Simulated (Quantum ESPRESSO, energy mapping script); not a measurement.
# NaFeO2: exchange couplings from total energies, part 2 of 2

Wanted: the magnetic order of NaFeO2, its couplings and an estimate of its ordering temperature, by PBE+U (7 eV), QE, GBRV.

PBE with U = 7 eV on Fe d, ortho-atomic projectors; plane waves, U on orthogonalised atomic orbitals unless named otherwise, collinear spin, no spin–orbit coupling.

So far. Step 3 (Order 2: compensated +−, cell A of 8 atoms): The run ends antiferromagnetic, 53.80 meV a magnetic atom below the parallel order of its cell. Step 4 (Parallel start in cell B (8 atoms)): The run ends ferromagnetic. For each magnetic atom its energy differs from the parallel run of the first cell by 0.01 meV, an error that one common reference would have brought in.

The database entry behind the starting cell differs from later determinations by our own check (an axis about 1.0 % short against later determinations), so it need not match the best structure at ambient conditions.

**5. Compensated +− start in cell B (8 atoms)**

Level of this step: PBE with U = 7 eV on Fe d, ortho-atomic projectors, GBRV potentials (Quantum ESPRESSO).

This order reverses 4 of the 6 neighbours at 3.02 Å and 2 of the 6 neighbours at 5.59 Å, counted for an average magnetic atom.

File pw.in:

```
&control
  calculation = 'scf'
  prefix = 'pw'
  outdir = './tmp/'
  pseudo_dir = './pseudo/'
  verbosity = 'low'
/
&system
  ibrav = 0
  nat = 8
  ntyp = 4
  ecutwfc = 45
  ecutrho = 360
  nbnd = 50
  occupations = 'smearing'
  smearing = 'fd'
  degauss = 0.00367493
  nspin = 2
  starting_magnetization(1) = 0.2500
  starting_magnetization(2) = -0.2500
/
&electrons
  conv_thr = 2.0e-08
  electron_maxstep = 120
  mixing_beta = 0.3
  mixing_mode = 'plain'
/
ATOMIC_SPECIES
  Fe1 55.8450 Fe.upf
  Fe2 55.8450 Fe.upf
  Na 22.9898 Na.upf
  O 15.9990 O.upf
CELL_PARAMETERS angstrom
  -3.01873774 0.00000000 0.00000000
  0.00000000 5.22860715 0.00000000
  1.50936887 -0.87143452 -5.31135646
ATOMIC_POSITIONS crystal
  Fe1 0.25000000 0.75000000 0.50000000
  Fe2 0.75000000 0.25000000 0.50000000
  Na 0.00000000 0.00000000 0.00000000
  Na 0.50000000 0.50000000 0.00000000
  O 0.83300000 0.61100000 0.66600000
  O 0.33300000 0.11100000 0.66600000
  O 0.66700000 0.88900000 0.33400000
  O 0.16700000 0.38900000 0.33400000
K_POINTS automatic
  7 4 7 0 0 0
HUBBARD {ortho-atomic}
U Fe1-3d 7
U Fe2-3d 7
```

On the command line:

```
OMP_NUM_THREADS=1 mpirun -n 8 pw.x -nk 8 -in pw.in > pw.out
```

The program printed:

```text
[banner, memory and clock lines left out]
Program PWSCF v.7.5 starts
[...]
unit-cell volume          =     565.7355 (a.u.)^3
     number of atoms/cell      =            8
[...]
number of electrons       =        74.00
     number of Kohn-Sham states=           50
     kinetic-energy cutoff     =      45.0000  Ry
     charge density cutoff     =     360.0000  Ry
[...]
The total energy is F=E-TS. E is the sum of the following terms:
     one-electron contribution =    -524.83492628 Ry
     hartree contribution      =     296.25162523 Ry
     xc contribution           =    -117.16440189 Ry
     ewald contribution        =    -474.90424145 Ry
     Hubbard energy            =       0.28822910 Ry
     total magnetization       =     0.00 Bohr mag/cell
     absolute magnetization    =     9.16 Bohr mag/cell
     convergence has been achieved in  11 iterations
[key lines of the parts left out:]
!    total energy              =    -820.36371529 Ry
the Fermi energy is    10.7291 ev
```

Run time: 28 s. Hardware: 8 MPI ranks of Intel Xeon 6975P-C (Granite Rapids), shared host; peak memory 1.4 GiB.

The run ends antiferromagnetic, 54.41 meV a magnetic atom below the parallel order of its cell.

**6. Run 5 (parallel; cell C, 8 atoms)**

A new cell needs its own zero of energy.

This run holds the same structure in another cell (b 5.229 → 3.019 Å, c 5.590 → 10.765 Å, α 99.0 → 81.9°, β 105.7 → 81.9°, γ 90.0 → 60.0°).

File pw.in:

```
&control
  calculation = 'scf'
  prefix = 'pw'
  outdir = './tmp/'
  pseudo_dir = './pseudo/'
  verbosity = 'low'
/
&system
  ibrav = 0
  nat = 8
  ntyp = 3
  ecutwfc = 45
  ecutrho = 360
  nbnd = 55
  occupations = 'smearing'
  smearing = 'fd'
  degauss = 0.00367493
  nspin = 2
  starting_magnetization(1) = 0.2500
/
&electrons
  conv_thr = 2.0e-08
  electron_maxstep = 120
  mixing_beta = 0.3
  mixing_mode = 'plain'
/
ATOMIC_SPECIES
  Fe 55.8450 Fe.upf
  Na 22.9898 Na.upf
  O 15.9990 O.upf
CELL_PARAMETERS angstrom
  1.50936887 -2.61430357 0.00000000
  3.01873774 0.00000000 0.00000000
  1.50936887 -0.87143452 10.62271293
ATOMIC_POSITIONS crystal
  Fe 0.75000000 0.75000000 0.75000000
  Fe 0.25000000 0.25000000 0.25000000
  Na 0.00000000 0.00000000 0.00000000
  Na 0.50000000 0.50000000 0.50000000
  O 0.61100000 0.61100000 0.16700000
  O 0.11100000 0.11100000 0.66700000
  O 0.88900000 0.88900000 0.33300000
  O 0.38900000 0.38900000 0.83300000
K_POINTS automatic
  8 8 8 0 0 0
HUBBARD {ortho-atomic}
U Fe-3d 7
```

The program printed:

```text
[banner, memory and clock lines left out]
Program PWSCF v.7.5 starts
[...]
unit-cell volume          =     565.7355 (a.u.)^3
     number of atoms/cell      =            8
[...]
number of electrons       =        74.00
     number of Kohn-Sham states=           55
     kinetic-energy cutoff     =      45.0000  Ry
     charge density cutoff     =     360.0000  Ry
[...]
The total energy is F=E-TS. E is the sum of the following terms:
     one-electron contribution =    -524.72090688 Ry
     hartree contribution      =     296.18269072 Ry
     xc contribution           =    -117.19050180 Ry
     ewald contribution        =    -474.90424139 Ry
     Hubbard energy            =       0.27723535 Ry
     total magnetization       =    10.00 Bohr mag/cell
     absolute magnetization    =    10.00 Bohr mag/cell
     convergence has been achieved in  11 iterations
[key lines of the parts left out:]
!    total energy              =    -820.35572401 Ry
the Fermi energy is    10.7270 ev
```

Elapsed: 33 s, on 8 MPI ranks; peak memory 1.4 GiB; 4.4 min of CPU time.

The run ends ferromagnetic. For each magnetic atom its energy differs from the parallel run of the first cell by -0.03 meV, an error that one common reference would have brought in.

**7. Order 6: compensated +−, cell C of 8 atoms**

This order reverses 0 of the 6 neighbours at 3.02 Å and 6 of the 6 neighbours at 5.59 Å, counted for an average magnetic atom.

pw.in, as its differences from that of step 6:

```diff
@@ -10,6 +10,6 @@
   nat = 8
-  ntyp = 3
+  ntyp = 4
   ecutwfc = 45
   ecutrho = 360
-  nbnd = 55
+  nbnd = 50
   occupations = 'smearing'
@@ -19,2 +19,3 @@
   starting_magnetization(1) = 0.2500
+  starting_magnetization(2) = -0.2500
 /
@@ -27,3 +28,4 @@
 ATOMIC_SPECIES
-  Fe 55.8450 Fe.upf
+  Fe1 55.8450 Fe.upf
+  Fe2 55.8450 Fe.upf
   Na 22.9898 Na.upf
@@ -35,4 +37,4 @@
 ATOMIC_POSITIONS crystal
-  Fe 0.75000000 0.75000000 0.75000000
-  Fe 0.25000000 0.25000000 0.25000000
+  Fe1 0.75000000 0.75000000 0.75000000
+  Fe2 0.25000000 0.25000000 0.25000000
   Na 0.00000000 0.00000000 0.00000000
@@ -46,2 +48,3 @@
 HUBBARD {ortho-atomic}
-U Fe-3d 7
+U Fe1-3d 7
+U Fe2-3d 7
```

The program printed:

```text
[banner, memory and clock lines left out]
Program PWSCF v.7.5 starts
[...]
unit-cell volume          =     565.7355 (a.u.)^3
     number of atoms/cell      =            8
[...]
number of electrons       =        74.00
     number of Kohn-Sham states=           50
     kinetic-energy cutoff     =      45.0000  Ry
     charge density cutoff     =     360.0000  Ry
[...]
The total energy is F=E-TS. E is the sum of the following terms:
     one-electron contribution =    -524.71975370 Ry
     hartree contribution      =     296.18054280 Ry
     xc contribution           =    -117.18978941 Ry
     ewald contribution        =    -474.90424139 Ry
     Hubbard energy            =       0.27737024 Ry
     total magnetization       =    -0.00 Bohr mag/cell
     absolute magnetization    =     9.98 Bohr mag/cell
     convergence has been achieved in  12 iterations
[key lines of the parts left out:]
!    total energy              =    -820.35587146 Ry
the Fermi energy is    11.0491 ev
```

It took 37 s on 8 MPI ranks; peak memory 1.4 GiB; 4.9 min of CPU time.

The run ends antiferromagnetic, 1.00 meV a magnetic atom below the parallel order of its cell.

**8. Mapping onto a Heisenberg model**

Each energy difference is a sum of couplings weighted by the pairs that the order reverses. A few near shells are fitted to the differences by least squares. Energies are those extrapolated to zero occupation width, not the free energies F.

The orders side by side; each is measured from the parallel order in the same cell and on the same mesh:

```
                   order  atoms  energy (meV a magnetic atom)  moments (μB)  moments kept as typed  opposed neighbours at 3.02, 5.59 Å
      parallel in cell A      8                          0.00          4.02                    yes                                0, 0
compensated +− in cell A      8                        -53.80          3.99                    yes                                4, 4
      parallel in cell B      8                          0.00          4.02                    yes                                0, 0
compensated +− in cell B      8                        -54.41          3.99                    yes                                4, 2
      parallel in cell C      8                          0.00          4.02                    yes                                0, 0
compensated +− in cell C      8                         -1.00          4.02                    yes                                0, 6
```

Couplings from the energies, with E = −Σ J e·e over ordered pairs:

| pair | distance (Å) | neighbours | J (meV) |
| --- | --- | --- | --- |
| Fe–Fe | 3.02 | 6 | -6.71 |
| Fe–Fe | 5.59 | 6 | -0.0712 |

These orders cannot tell some unfitted shells from fitted ones: the value at 3.02 Å holds J(3.02) + J(5.23) + 2 J(7.99) and the value at 5.59 Å holds J(5.59) + 2 J(7.03); other unfitted shells add to the values wholly or in part. No temperature is drawn.

Adding the shell at 6.35 Å gives -6.7, -0.025 and -0.059 meV, an exact solve that tests nothing.

The script's first fit took in one more shell; these couplings were computed anew from the same energies.

Limits of this fit: it ranks the two lowest orders otherwise than their energies do.

**9. Beside the first set of runs**

The first set of orders, under PBE+U (4 eV), QE, GBRV, took 23 min of CPU time summed over its finished orders (seed run apart), these 22 min.

```
        quantity  this set  first set
J at 3.02 Å, meV     -6.71      -12.7
J at 5.59 Å, meV   -0.0712     -0.113
```

The coupling that led in the first set goes from -12.7 to -6.71 meV.

**10. Outcome**

```json
{
  "lowest order tried": "compensated +− in cell B",
  "largest fitted value (a combination of shells), Fe–Fe at 3.02 Å": "-6.71 meV"
}
```

Of the orders tried, NaFeO2 prefers the order “compensated +− in cell B” under PBE+U (7 eV), QE, GBRV, with 4 of 6 neighbours at 3.02 Å and 2 of 6 neighbours at 5.59 Å opposed. Orders that were not tried, spirals among them, may lie lower. The coupling at 3.02 Å is 0.53 times that of the first set, at 0.98 times the CPU time. The largest fitted value is -6.7 meV, at 3.02 Å. It is a combination of shells that these orders cannot split, so neither its size nor its sign can be laid on that pair alone. The orders also reverse pairs at 5.23 and 6.35 Å, which are not fitted, so the fitted values hold their part too. No fitted order reverses the pairs at 6.04 Å, so their coupling is unknown and is set to zero in the model. With 3 differences for 2 couplings the fit misses by 0.45 meV at most, a small part of the spread. Taking in the shell at 6.35 Å as well gives -6.7, -0.025 and -0.059 meV. The shorter fit, which has an equation to spare, is the one used. In the fitted orders moments change by up to 0.72 % against the parallel run of the same cell, so their size stays put. With a near shell that the orders cannot separate, no temperature is given.

[Logs and program files are shortened in this print: banners, set-up blocks, solver, clock and traceback lines can be left out without a mark of their own.]

[Logs are printed without paths, hosts, clocks, repeated set-up lines and the standing remarks that a program may print on its own settings, such as how far it seeks lower states.]

[Hosts, paths, dates, database ids (printed as entryN), source tags and the programs' standing remarks are cut or masked in the printed files.]

[Where a cell is said to come from a database of computed structures, the database is the Materials Project.]
